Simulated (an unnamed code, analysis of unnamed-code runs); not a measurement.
## A hop of Cs in Cs2S (Pnma), charge −1

Wanted: path and barrier of a jump of Cs in Cs2S (Pnma) at charge −1. The case: V_Cs hop (3.9 Å), in a cell of 48 host atoms with 1 Cs taken out.

Calculated with the unnamed code; plane-wave PAW DFT, PBEsol; nudged elastic band between two relaxed defect structures at fixed charge in a uniform background.

**1. Starting point**

The cell holds 47 atoms: 31 Cs and 16 S. Cell: a = 14.353 Å, b = 14.353 Å, c = 14.353 Å, α = 107.3°, β = 136.8°, γ = 88.5°. It derives from Cs2S (space group Pnma). Nearest the centre at fractional (0.500, 0.750, 0.750): Cs29 at 1.96 Å, S37 at 2.78 Å, S35 at 2.79 Å, Cs10 at 3.64 Å, Cs16 at 3.65 Å, Cs26 at 4.22 Å, Cs31 at 4.22 Å, Cs6 at 4.60 Å. The cell carries charge −1.

The cell's shortest repeat is 10.6 Å.

**2. Relaxation of the start point, charge −1**

The ends come first: from an unrelaxed start the top is counted from too high an energy, and the barrier comes out too low. Small random displacements break the symmetry of the ideal sites, so that the defect can distort if it gains by it. The charge of −1 is set by the electron count, and a uniform background keeps the cell neutral.

The input, qm1.start/input.yaml:

```yaml
crystal:
  lattice:
    - [-8.50491852, 5.28657313, 10.28257706]
    - [8.50491852, -5.28657313, 10.28257706]
    - [8.50491852, 5.28657313, -10.28257706]
  atoms:
    - { symbol: Cs, position: [0.03976104, 0.40255727, 0.11279624] }
    - { symbol: Cs, position: [0.03976104, 0.90255727, 0.61279624] }
    - { symbol: Cs, position: [0.53976104, 0.40255727, 0.61279624] }
    - { symbol: Cs, position: [0.53976104, 0.90255727, 0.11279624] }
    - { symbol: Cs, position: [0.46023896, 0.09744273, 0.88720376] }
    - { symbol: Cs, position: [0.46023896, 0.59744273, 0.38720376] }
    - { symbol: Cs, position: [0.96023896, 0.09744273, 0.38720376] }
    - { symbol: Cs, position: [0.96023896, 0.59744273, 0.88720376] }
    - { symbol: Cs, position: [0.46023896, 0.0730352, 0.36279624] }
    - { symbol: Cs, position: [0.46023896, 0.5730352, 0.86279624] }
    - { symbol: Cs, position: [0.96023896, 0.0730352, 0.86279624] }
    - { symbol: Cs, position: [0.96023896, 0.5730352, 0.36279624] }
    - { symbol: Cs, position: [0.03976104, 0.4269648, 0.63720376] }
    - { symbol: Cs, position: [0.03976104, 0.9269648, 0.13720376] }
    - { symbol: Cs, position: [0.53976104, 0.4269648, 0.13720376] }
    - { symbol: Cs, position: [0.53976104, 0.9269648, 0.63720376] }
    - { symbol: Cs, position: [0.33774184, 0.14068012, 0.55293828] }
    - { symbol: Cs, position: [0.33774184, 0.64068012, 0.05293828] }
    - { symbol: Cs, position: [0.83774184, 0.14068012, 0.05293828] }
    - { symbol: Cs, position: [0.83774184, 0.64068012, 0.55293828] }
    - { symbol: Cs, position: [0.16225816, 0.35931988, 0.44706172] }
    - { symbol: Cs, position: [0.16225816, 0.85931988, 0.94706172] }
    - { symbol: Cs, position: [0.66225816, 0.35931988, 0.94706172] }
    - { symbol: Cs, position: [0.66225816, 0.85931988, 0.44706172] }
    - { symbol: Cs, position: [0.16225816, 0.21519644, 0.80293828] }
    - { symbol: Cs, position: [0.16225816, 0.71519644, 0.30293828] }
    - { symbol: Cs, position: [0.66225816, 0.21519644, 0.30293828] }
    - { symbol: Cs, position: [0.33774184, 0.28480356, 0.19706172] }
    - { symbol: Cs, position: [0.33774184, 0.78480356, 0.69706172] }
    - { symbol: Cs, position: [0.83774184, 0.28480356, 0.69706172] }
    - { symbol: Cs, position: [0.83774184, 0.78480356, 0.19706172] }
    - { symbol: S, position: [0.18011895, 0.43293448, 0.00281553] }
    - { symbol: S, position: [0.18011895, 0.93293448, 0.50281553] }
    - { symbol: S, position: [0.68011895, 0.43293448, 0.50281553] }
    - { symbol: S, position: [0.68011895, 0.93293448, 0.00281553] }
    - { symbol: S, position: [0.31988105, 0.06706552, 0.99718447] }
    - { symbol: S, position: [0.31988105, 0.56706552, 0.49718447] }
    - { symbol: S, position: [0.81988105, 0.06706552, 0.49718447] }
    - { symbol: S, position: [0.81988105, 0.56706552, 0.99718447] }
    - { symbol: S, position: [0.31988105, 0.32269659, 0.75281553] }
    - { symbol: S, position: [0.31988105, 0.82269659, 0.25281553] }
    - { symbol: S, position: [0.81988105, 0.32269659, 0.25281553] }
    - { symbol: S, position: [0.81988105, 0.82269659, 0.75281553] }
    - { symbol: S, position: [0.18011895, 0.17730341, 0.24718447] }
    - { symbol: S, position: [0.18011895, 0.67730341, 0.74718447] }
    - { symbol: S, position: [0.68011895, 0.17730341, 0.74718447] }
    - { symbol: S, position: [0.68011895, 0.67730341, 0.24718447] }
total_charge: -1
basis:
  ecutwfc: 420
  xc_grid: 2
hamiltonian:
  xc: pbesol
kpoints:
  mp_grid: { grid: [1, 1, 1] }
scf:
  occupations: { method: fixed }
  max_iter: 60
output:
  forces: true
relax:
  f_tol: 0.015
  max_steps: 70
  random_displacement: { amplitude: 0.03, seed: 6834 }
```

Command:

```sh
$ dft run input.yaml --threads 4 --pin off --max-ram 7536MiB --backend cpu --events-out ev --progress --plain --runs-dir out
```

Numbers of over 12 decimals in the logs are rounded to 6 here.

What it wrote:

```text
[... repeated set-up lines and file paths are left out, and long positions are rounded to six places ...]
The last accepted step is kept in <dir> (removed where the run ends without a failure and the disk answers)
Engine: dft, aarch64-unknown-linux-gnu
Pseudopotentials: kind: paw
Pseudopotential: Cs, paw, valence charge 9, recommended cutoff 420 eV (normal), Cs.paw
Pseudopotential: S, paw, valence charge 6, recommended cutoff 420 eV (normal), S.paw
Functional definition: PBEsol
  exchange = pbesol_x
  correlation = pbesol_c
Crystal: 47 atoms, lattice volume = 1849.296 Å³
Basis set: ecut = 420 eV, 36123 PW (Γ), exchange–correlation on 192×192×192 points (8 copies of the dense FFT grid, shifted against one another)
Bands: 235, of which v1, the nominal top of the filled ones, is band 188 counted from 1 (187 counted from 0)
Symmetry: 1 space group operations
k-points: 1
Non-local potential: Cs, projectors of the file, l = 0: 3, l = 1: 2, l = 2: 2, l = 3: 2
Non-local potential: S, projectors of the file, l = 0: 2, l = 1: 2, l = 2: 2
PAW form: soft (Blöchl's): semilocal exchange-correlation on the pseudo side does not see the compensation charge
PAW frozen core: Cs, regenerated for the run's functional, and the local potential with it (the file was generated under x = pbe(κ = 0.804, μ = 0.219515), c = pbe(β = 0.066725))
PAW frozen core: S, regenerated for the run's functional, and the local potential with it (the file was generated under x = pbe(κ = 0.804, μ = 0.219515), c = pbe(β = 0.066725))
PAW one-centre angular grid: Cs, 194 points (default); XC on 64 Gauss nodes
PAW one-centre angular grid: S, 110 points (default); XC on 64 Gauss nodes
Initial density: superposition of atomic densities (neutral atoms scaled as one to the charged cell's electrons: chi_scale 0, normalization atom), corrected by the library's trained network
Initial wavefunctions: pseudopotential atomic-orbital guess
Functional: x = pbesol(κ = 0.804, μ = 0.123457), c = pbesol(β = 0.046)
SCF iter   1: F=—  HF=-187360.753474 eV  |F-HF|=—  |Δ(HF+E_count)|=         —  Δρ=3.58e-3  dr2=5.06e-1  ethr=1.77e-3  ⟨swp⟩=6.0  Hψ=715  notcnv=0  defer=45
preconditioner: auto → Resta (q_TF=auto, 2.092 Å⁻¹)  ε∞=3.3  [insulator: Δε(μ)=2.048 eV  Ē_g=10.169 eV  n_scr=284 (ndim 8)  ℏωp=15.3 eV  f_vac=0.016  ε∞_Penn≈3.3]
SCF iter   2: F=—  HF=-187360.652000 eV  |F-HF|=—  |Δ(HF+E_count)|=   1.01e-1  Δρ=1.15e-3  dr2=3.76e-2  ethr=1.35e-4  ⟨swp⟩=2.0  Hψ=399  notcnv=0  defer=45
SCF iter   3: F=—  HF=-187360.652090 eV  |F-HF|=—  |Δ(HF+E_count)|=   9.03e-5  Δρ=5.38e-4  dr2=8.12e-3  ethr=9.99e-6  ⟨swp⟩=4.0  Hψ=379  notcnv=0  defer=45
SCF iter   4: F=—  HF=-187360.654786 eV  |F-HF|=—  |Δ(HF+E_count)|=   2.70e-3  Δρ=8.54e-5  dr2=1.98e-4  ethr=2.16e-6  ⟨swp⟩=2.0  Hψ=341  notcnv=0  defer=45
SCF iter   5: F=—  HF=-187360.655458 eV  |F-HF|=—  |Δ(HF+E_count)|=   6.71e-4  Δρ=3.33e-5  dr2=4.49e-5  ethr=5.27e-8  ⟨swp⟩=2.0  Hψ=417  notcnv=0  defer=45
SCF iter   6: F=-187360.655476 eV  HF=-187360.655473 eV  |F-HF|=3.22e-6  |Δ(HF+E_count)|=   1.50e-5  Δρ=1.23e-5  dr2=4.59e-6  ethr=1.50e-9  ⟨swp⟩=3.0  Hψ=958  notcnv=0
SCF 1 converged in 6 iterations: F = -187360.655476 eV  dr2 = 4.59e-6
  greatest PAW one-centre occupation: 0.927 electrons in one spin orbital (limit 2), on the Cs atom at site 21 (counted from 0), in its partial waves of l = 0
relax step   1: F+E_penalty+E_count = -187360.65547573 eV  Δ(F+E_penalty+E_count) = +0.000e0 eV  max|allowed force component| = 4.102e-1 eV/Å  Δτ_max = 0.0000 Å  (6 SCF iters, dr2 threshold 5.63e-6 eV, accepted)
[... the SCF cycles and remarks between the steps are left out from here to the last step ...]
relax step   2: F+E_penalty+E_count = -187361.02543183 eV  Δ(F+E_penalty+E_count) = -3.700e-1 eV  max|allowed force component| = 1.590e-1 eV/Å  Δτ_max = 0.1993 Å  (7 SCF iters, dr2 threshold 1.05e-5 eV, accepted)
relax step   3: F+E_penalty+E_count = -187361.12171437 eV  Δ(F+E_penalty+E_count) = -9.628e-2 eV  max|allowed force component| = 6.033e-2 eV/Å  Δτ_max = 0.2000 Å  (7 SCF iters, dr2 threshold 1.58e-6 eV, accepted)
relax step   4: F+E_penalty+E_count = -187361.12827854 eV  Δ(F+E_penalty+E_count) = -6.564e-3 eV  max|allowed force component| = 3.359e-2 eV/Å  Δτ_max = 0.1335 Å  (6 SCF iters, dr2 threshold 5.24e-7 eV, accepted)
SCF iter   1: F=—  HF=-187361.137550 eV  |F-HF|=—  |Δ(HF+E_count)|=         —  Δρ=5.98e-4  dr2=1.14e-2  ethr=2.57e-5  ⟨swp⟩=5.0  Hψ=524  notcnv=0  defer=45
SCF iter   2: F=—  HF=-187361.135277 eV  |F-HF|=—  |Δ(HF+E_count)|=   2.27e-3  Δρ=2.79e-4  dr2=2.10e-3  ethr=3.03e-6  ⟨swp⟩=2.0  Hψ=301  notcnv=0  defer=45
SCF iter   3: F=—  HF=-187361.135043 eV  |F-HF|=—  |Δ(HF+E_count)|=   2.34e-4  Δρ=6.69e-5  dr2=1.32e-4  ethr=5.60e-7  ⟨swp⟩=3.0  Hψ=329  notcnv=0  defer=45
SCF iter   4: F=—  HF=-187361.135080 eV  |F-HF|=—  |Δ(HF+E_count)|=   3.73e-5  Δρ=1.98e-5  dr2=1.38e-5  ethr=3.51e-8  ⟨swp⟩=2.0  Hψ=377  notcnv=0  defer=42
SCF iter   5: F=—  HF=-187361.135427 eV  |F-HF|=—  |Δ(HF+E_count)|=   3.47e-4  Δρ=5.92e-6  dr2=1.06e-6  ethr=3.66e-9  ⟨swp⟩=2.0  Hψ=349  notcnv=0  defer=42
SCF iter   6: F=—  HF=-187361.135429 eV  |F-HF|=—  |Δ(HF+E_count)|=   1.31e-6  Δρ=1.60e-6  dr2=1.10e-7  ethr=2.82e-10  ⟨swp⟩=2.0  Hψ=347  notcnv=0  defer=42
SCF iter   7: F=-187361.135429 eV  HF=-187361.135429 eV  |F-HF|=2.12e-8  |Δ(HF+E_count)|=   1.66e-7  Δρ=5.17e-7  dr2=1.48e-8  ethr=2.66e-11  ⟨swp⟩=4.0  Hψ=663  notcnv=0
SCF 5 converged in 7 iterations: F = -187361.135429 eV  dr2 = 1.48e-8
relax step   5: F+E_penalty+E_count = -187361.13542870 eV  Δ(F+E_penalty+E_count) = -7.150e-3 eV  max|allowed force component| = 1.313e-2 eV/Å  Δτ_max = 0.0642 Å  (7 SCF iters, accepted)
SCF converged after 7 iterations
Free energy (F): -187361.135429 eV
Harris-Foulkes:  -187361.135429 eV  (|F-HF|=2.12e-8)
Internal energy: -187361.135429 eV  (E = F + TS)
E sigma→0 (E₀):  -187361.135429 eV
Fermi energy:    5.003033 eV
--- Per-component energies (eV) ---
  E_band       = -1304.367666
  E_kinetic    = 6155.200783
  E_local      = -8784.347038  (includes V_loc(G=0)·N_el)
  E_nonlocal   = 1424.336443
  E_hartree    = 3005.636520
  E_xc         = -6928.248809
  E_vxc        = -5357.951182  (∫ρ·V_xc dr)
  E_paw        = -163835.542328  (= ΣΔE_a)
  E_vpaw       = -752.880789  (= ΣTr[D̂ρ^β])
  E_aug_tail   = -0.000015  (compensation charges beyond the density's cutoff)
  E_ewald      = -18403.631134
  E_core_change = 5.460151  (= ΣΔE_core)
  E_smearing   = -0.000000  (= −TS)
  E_closure    = 0.000000  (closes the sum)
  E_deformation_potential = -12.429718  (in the stress; not in F)
  Σ components = -187361.135429   (vs F -187361.135429, Δ=0.00e0)
--- Forces (eV/Å), atoms counted from 1 ---
  atom   1  Cs    -0.00160483     0.00068815    -0.00458518
  atom   2  Cs     0.00270694     0.00016467     0.00080076
  [... 1 atom left out ...]
  atom   4  Cs     0.00189676    -0.00041018     0.00329285
  [... 1 atom left out ...]
  atom   6  Cs     0.00392299     0.00964048     0.00262452
  [... 3 atoms left out ...]
  atom  10  Cs    -0.00138514    -0.00007855     0.00030776
  [... 5 atoms left out ...]
  atom  16  Cs     0.00322989     0.00933929    -0.00126848
  [... 9 atoms left out ...]
  atom  26  Cs     0.00222130     0.00032479    -0.00600312
  [... 2 atoms left out ...]
  atom  29  Cs     0.00133765     0.00048622     0.00876095
  [... 1 atom left out ...]
  atom  31  Cs     0.00149043    -0.00032561     0.00871388
  [... 3 atoms left out ...]
  atom  35  S      0.00462675     0.00130444    -0.00903529
  [... 1 atom left out ...]
  atom  37  S      0.00017491    -0.00868099    -0.00152742
  [... 1 atom left out ...]
  atom  39  S      0.00014382     0.00841756    -0.00110188
  [... 8 atoms left out ...]
  max |Σ_I F_I| component: 4.42e-6 eV/Å
--- Relaxed structure (5 steps of the walk, 5 accepted, 0 SCFs on fresh bases) ---
  F+E_penalty+E_count = -187361.13542870 eV   max|allowed force component| = 1.313e-2 eV/Å
  atoms:
    - { symbol: Cs, position: [0.042052, 0.404223, 0.111785] }
    - { symbol: Cs, position: [0.037706, 0.897018, 0.609040] }
    [... 1 atom left out ...]
    - { symbol: Cs, position: [0.541701, 0.904512, 0.112513] }
    [... 1 atom left out ...]
    - { symbol: Cs, position: [0.482135, 0.609448, 0.421004] }
    [... 3 atoms left out ...]
    - { symbol: Cs, position: [0.460128, 0.569384, 0.859020] }
    [... 5 atoms left out ...]
    - { symbol: Cs, position: [0.559438, 0.915278, 0.658295] }
    [... 9 atoms left out ...]
    - { symbol: Cs, position: [0.162686, 0.714411, 0.301401] }
    [... 2 atoms left out ...]
    - { symbol: Cs, position: [0.357307, 0.779368, 0.703346] }
    [... 1 atom left out ...]
    - { symbol: Cs, position: [0.825741, 0.779396, 0.171826] }
    [... 3 atoms left out ...]
    - { symbol: S, position: [0.685481, 0.947780, 0.011943] }
    [... 1 atom left out ...]
    - { symbol: S, position: [0.307674, 0.560166, 0.486828] }
    [... 1 atom left out ...]
    - { symbol: S, position: [0.822984, 0.560189, 1.002177] }
    [... 8 atoms left out ...]
```

Run time: 37 s. Hardware: 4 threads of Arm Neoverse V2, shared host; peak memory 1.7 GiB.

Step by step:

| step | energy less that of the first step (eV) | largest force component (eV/Å) |
| --- | --- | --- |
| 1 | 0.0000 | 0.4102 |
| 2 | -0.3700 | 0.1590 |
| 3 | -0.4662 | 0.0603 |
| 4 | -0.4728 | 0.0336 |
| 5 | -0.4800 | 0.0131 |

The atoms that moved most (Å, from the sites as typed, ahead of the random displacement, the mean shift of all atoms taken out):

| atom | dx | dy | dz | length |
| --- | --- | --- | --- | --- |
| Cs14 | -0.083 | -0.281 | -0.142 | 0.325 |
| Cs16 | -0.083 | 0.279 | -0.141 | 0.323 |
| Cs6 | 0.208 | 0.233 | -0.005 | 0.312 |
| Cs8 | 0.207 | -0.232 | -0.006 | 0.311 |
| Cs3 | 0.256 | 0.000 | 0.173 | 0.309 |
| Cs29 | -0.155 | 0.167 | 0.074 | 0.239 |
| Cs31 | -0.154 | -0.167 | 0.074 | 0.239 |
| Cs17 | -0.180 | 0.000 | -0.083 | 0.198 |

Neighbours of Cs29 at the end:

| atom | distance (Å) |
| --- | --- |
| S37 | 3.337 |
| S35 | 3.387 |
| S45 | 3.396 |
| S33 | 3.456 |
| Cs10 | 3.902 |
| Cs26 | 3.925 |
| Cs4 | 4.005 |
| Cs12 | 4.023 |
| Cs16 | 4.053 |

This step gave:

```yaml
free_energy: -187361.1354 eV
largest_move_from_the_ideal_geometry_of_this_structure_a_common_shift_of_the_far_atoms_taken_out: 0.3466 Å
```

The relaxation gained 0.480 eV and ended with a largest force component of 0.013 eV/Å.

**3. Relaxation of the end point, charge −1**

The end point is relaxed in the same cell and settings, so that the two energies compare.

The input, qm1.end/input.yaml:

```yaml
crystal:
  lattice:
    - [-8.50491852, 5.28657313, 10.28257706]
    - [8.50491852, -5.28657313, 10.28257706]
    - [8.50491852, 5.28657313, -10.28257706]
  atoms:
    - { symbol: Cs, position: [0.03976104, 0.40255727, 0.11279624] }
    - { symbol: Cs, position: [0.03976104, 0.90255727, 0.61279624] }
[... 1 atom line left out ...]
    - { symbol: Cs, position: [0.53976104, 0.90255727, 0.11279624] }
[... 1 atom line left out ...]
    - { symbol: Cs, position: [0.46023896, 0.59744273, 0.38720376] }
[... 3 atom lines left out ...]
    - { symbol: Cs, position: [0.46023896, 0.5730352, 0.86279624] }
[... 5 atom lines left out ...]
    - { symbol: Cs, position: [0.53976104, 0.9269648, 0.63720376] }
[... 9 atom lines left out ...]
    - { symbol: Cs, position: [0.16225816, 0.71519644, 0.30293828] }
[... 2 atom lines left out ...]
    - { symbol: Cs, position: [0.662045, 0.714622, 0.802577] }
[... 1 atom line left out ...]
    - { symbol: Cs, position: [0.83774184, 0.78480356, 0.19706172] }
[... 1 atom line left out ...]
    - { symbol: S, position: [0.18011895, 0.93293448, 0.50281553] }
[... 1 atom line left out ...]
    - { symbol: S, position: [0.68011895, 0.93293448, 0.00281553] }
[... 1 atom line left out ...]
    - { symbol: S, position: [0.31988105, 0.56706552, 0.49718447] }
[... 1 atom line left out ...]
    - { symbol: S, position: [0.81988105, 0.56706552, 0.99718447] }
[... 5 atom lines left out ...]
    - { symbol: S, position: [0.18011895, 0.67730341, 0.74718447] }
[... 1 atom line left out ...]
    - { symbol: S, position: [0.68011895, 0.67730341, 0.24718447] }
total_charge: -1
basis:
  ecutwfc: 420
  xc_grid: 2
hamiltonian:
  xc: pbesol
kpoints:
  mp_grid: { grid: [1, 1, 1] }
scf:
  occupations: { method: fixed }
  max_iter: 60
output:
  forces: true
relax:
  f_tol: 0.015
  max_steps: 70
  random_displacement: { amplitude: 0.03, seed: 6834 }
```

What it wrote:

```text
[...]
Crystal: 47 atoms, lattice volume = 1849.296 Å³
Basis set: ecut = 420 eV, 36123 PW (Γ), exchange–correlation on 192×192×192 points (8 copies of the dense FFT grid, shifted against one another)
Bands: 235, of which v1, the nominal top of the filled ones, is band 188 counted from 1 (187 counted from 0)
Symmetry: 1 space group operations
k-points: 1
[...]
SCF iter   1: F=—  HF=-187360.721455 eV  |F-HF|=—  |Δ(HF+E_count)|=         —  Δρ=3.61e-3  dr2=5.13e-1  ethr=1.77e-3  ⟨swp⟩=6.0  Hψ=797  notcnv=0  defer=45
[...]
SCF iter   6: F=-187360.617036 eV  HF=-187360.617034 eV  |F-HF|=2.52e-6  |Δ(HF+E_count)|=   2.13e-5  Δρ=1.28e-5  dr2=5.42e-6  ethr=1.50e-9  ⟨swp⟩=3.0  Hψ=958  notcnv=0
SCF 1 converged in 6 iterations: F = -187360.617036 eV  dr2 = 5.42e-6
[...]
F+E_penalty+E_count = -187361.13494908 eV   max|allowed force component| = 1.306e-2 eV/Å
  atoms:
    - { symbol: Cs, position: [0.035154, 0.404566, 0.105831] }
    - { symbol: Cs, position: [0.063221, 0.890995, 0.622913] }
    [... 1 atom left out ...]
    - { symbol: Cs, position: [0.518105, 0.890808, 0.077775] }
    [... 1 atom left out ...]
    - { symbol: Cs, position: [0.458620, 0.595575, 0.386427] }
    [... 3 atoms left out ...]
    - { symbol: Cs, position: [0.440683, 0.584365, 0.840908] }
    [... 5 atoms left out ...]
    - { symbol: Cs, position: [0.539240, 0.930146, 0.640087] }
    [... 9 atoms left out ...]
    - { symbol: Cs, position: [0.173790, 0.720173, 0.326611] }
    [... 2 atoms left out ...]
    - { symbol: Cs, position: [0.643338, 0.720271, 0.796228] }
    [... 1 atom left out ...]
    - { symbol: Cs, position: [0.837888, 0.786019, 0.198144] }
    [... 3 atoms left out ...]
    - { symbol: S, position: [0.693542, 0.940273, 0.012829] }
    [... 1 atom left out ...]
    - { symbol: S, position: [0.314773, 0.551800, 0.486895] }
    [... 1 atom left out ...]
    - { symbol: S, position: [0.825393, 0.574772, 0.999062] }
    [... 8 atoms left out ...]
[key lines of the parts left out:]
SCF converged after 2 iterations
Free energy (F): -187361.134949 eV
Fermi energy:    5.004580 eV
```

The job ended after 34 s (4 threads; peak memory 1.7 GiB).

Step by step:

| step | energy less that of the first step (eV) | largest force component (eV/Å) |
| --- | --- | --- |
| 1 | 0.0000 | 0.4166 |
| 2 | -0.4150 | 0.1257 |
| 3 | -0.4970 | 0.0832 |
| 4 | -0.5179 | 0.0131 |
| 5 | -0.5179 | 0.0131 |

The atoms that moved most (Å, from the sites as typed, ahead of the random displacement, the mean shift of all atoms taken out):

| atom | dx | dy | dz | length |
| --- | --- | --- | --- | --- |
| Cs10 | 0.081 | -0.277 | 0.134 | 0.319 |
| Cs2 | -0.207 | 0.240 | 0.012 | 0.318 |
| Cs12 | 0.079 | 0.275 | 0.134 | 0.316 |
| Cs4 | -0.209 | -0.236 | 0.010 | 0.315 |
| Cs5 | -0.244 | 0.003 | -0.149 | 0.286 |
| Cs29 | 0.158 | -0.161 | -0.075 | 0.237 |
| Cs26 | 0.150 | 0.161 | -0.080 | 0.234 |
| S37 | -0.169 | 0.001 | -0.110 | 0.202 |

Neighbours of Cs29 at the end:

| atom | distance (Å) |
| --- | --- |
| S35 | 3.341 |
| S37 | 3.390 |
| S43 | 3.399 |
| S39 | 3.451 |
| Cs16 | 3.903 |
| Cs31 | 3.923 |
| Cs6 | 4.011 |
| Cs14 | 4.032 |
| Cs10 | 4.055 |

This step gave:

```
free energy                                                                                       : -187361.1349 eV
largest move from the ideal geometry of this structure, a common shift of the far atoms taken out : 0.3418 Å
```

The relaxation gained 0.518 eV and ended with a largest force component of 0.013 eV/Å. The end lies within 1 meV of the start.

(Continued in part 2 of 3.)

[Logs are printed without paths, hosts, clocks, repeated set-up lines and the standing remarks that a program may print on its own settings, such as how far it seeks lower states.]

[Hosts, paths, dates, database ids (printed as entryN), source tags and the programs' standing remarks are cut or masked in the printed files.]
